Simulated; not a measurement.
Computed results, one entry a study.

**Zr2Rh: parallel and opposed starts**

Symmetry: I4/mcm, No. 140, tetragonal system. Conventional cell: a = 6.496 Å, b = 6.496 Å, c = 5.605 Å, α = 90.00°, β = 90.00°, γ = 90.00°. Nearest to Zr lie 4 Rh at 2.80 Å and 1 Zr at 3.06 Å. Nearest to Rh lie 8 Zr at 2.80 Å and 2 Rh at 2.80 Å. Farther neighbours are not listed.

```yaml
method: PBE; plane-wave spin-polarised DFT, collinear, default PAW files, self-consistent single point (and 1 further level or step)
program: unnamed code
settings_of_one_run: cutoff 420 eV, 10×10×10 k-mesh, Fermi-Dirac occupations, smearing width 0.05 eV, search for lower states off, start orbitals atoms, PAW set soft 2
cost: 2 runs, 70 s in all on 4 threads of Arm Neoverse V2, shared host (the runs of this entry)
notes: The database entry behind the starting cell has ideal inner coordinates that were not refined. The program’s warnings: seeded moment not kept. Functional: PBE. The cell is a database entry; whether it is the phase that this substance takes at low temperature was not checked, so the results belong to this structure alone. The program’s own search for lower states was off in the run that this rests on.
lowest_state_found: non-magnetic
starts_that_kept_a_moment: 0 of 2
```

None of the 2 starts keeps a moment, so these runs find no magnetism at this level; orders in larger cells may still exist. The runs' energies spread over under 0.001 meV an atom.

[Logs and program files are shortened in this print: banners, set-up blocks, solver, clock and traceback lines can be left out without a mark of their own.]

[Logs are printed without paths, hosts, clocks, repeated set-up lines and the standing remarks that a program may print on its own settings, such as how far it seeks lower states.]

[Hosts, paths, dates, database ids (printed as entryN), source tags and the programs' standing remarks are cut or masked in the printed files.]

[Where a cell is said to come from a database of computed structures, the database is the Materials Project.]
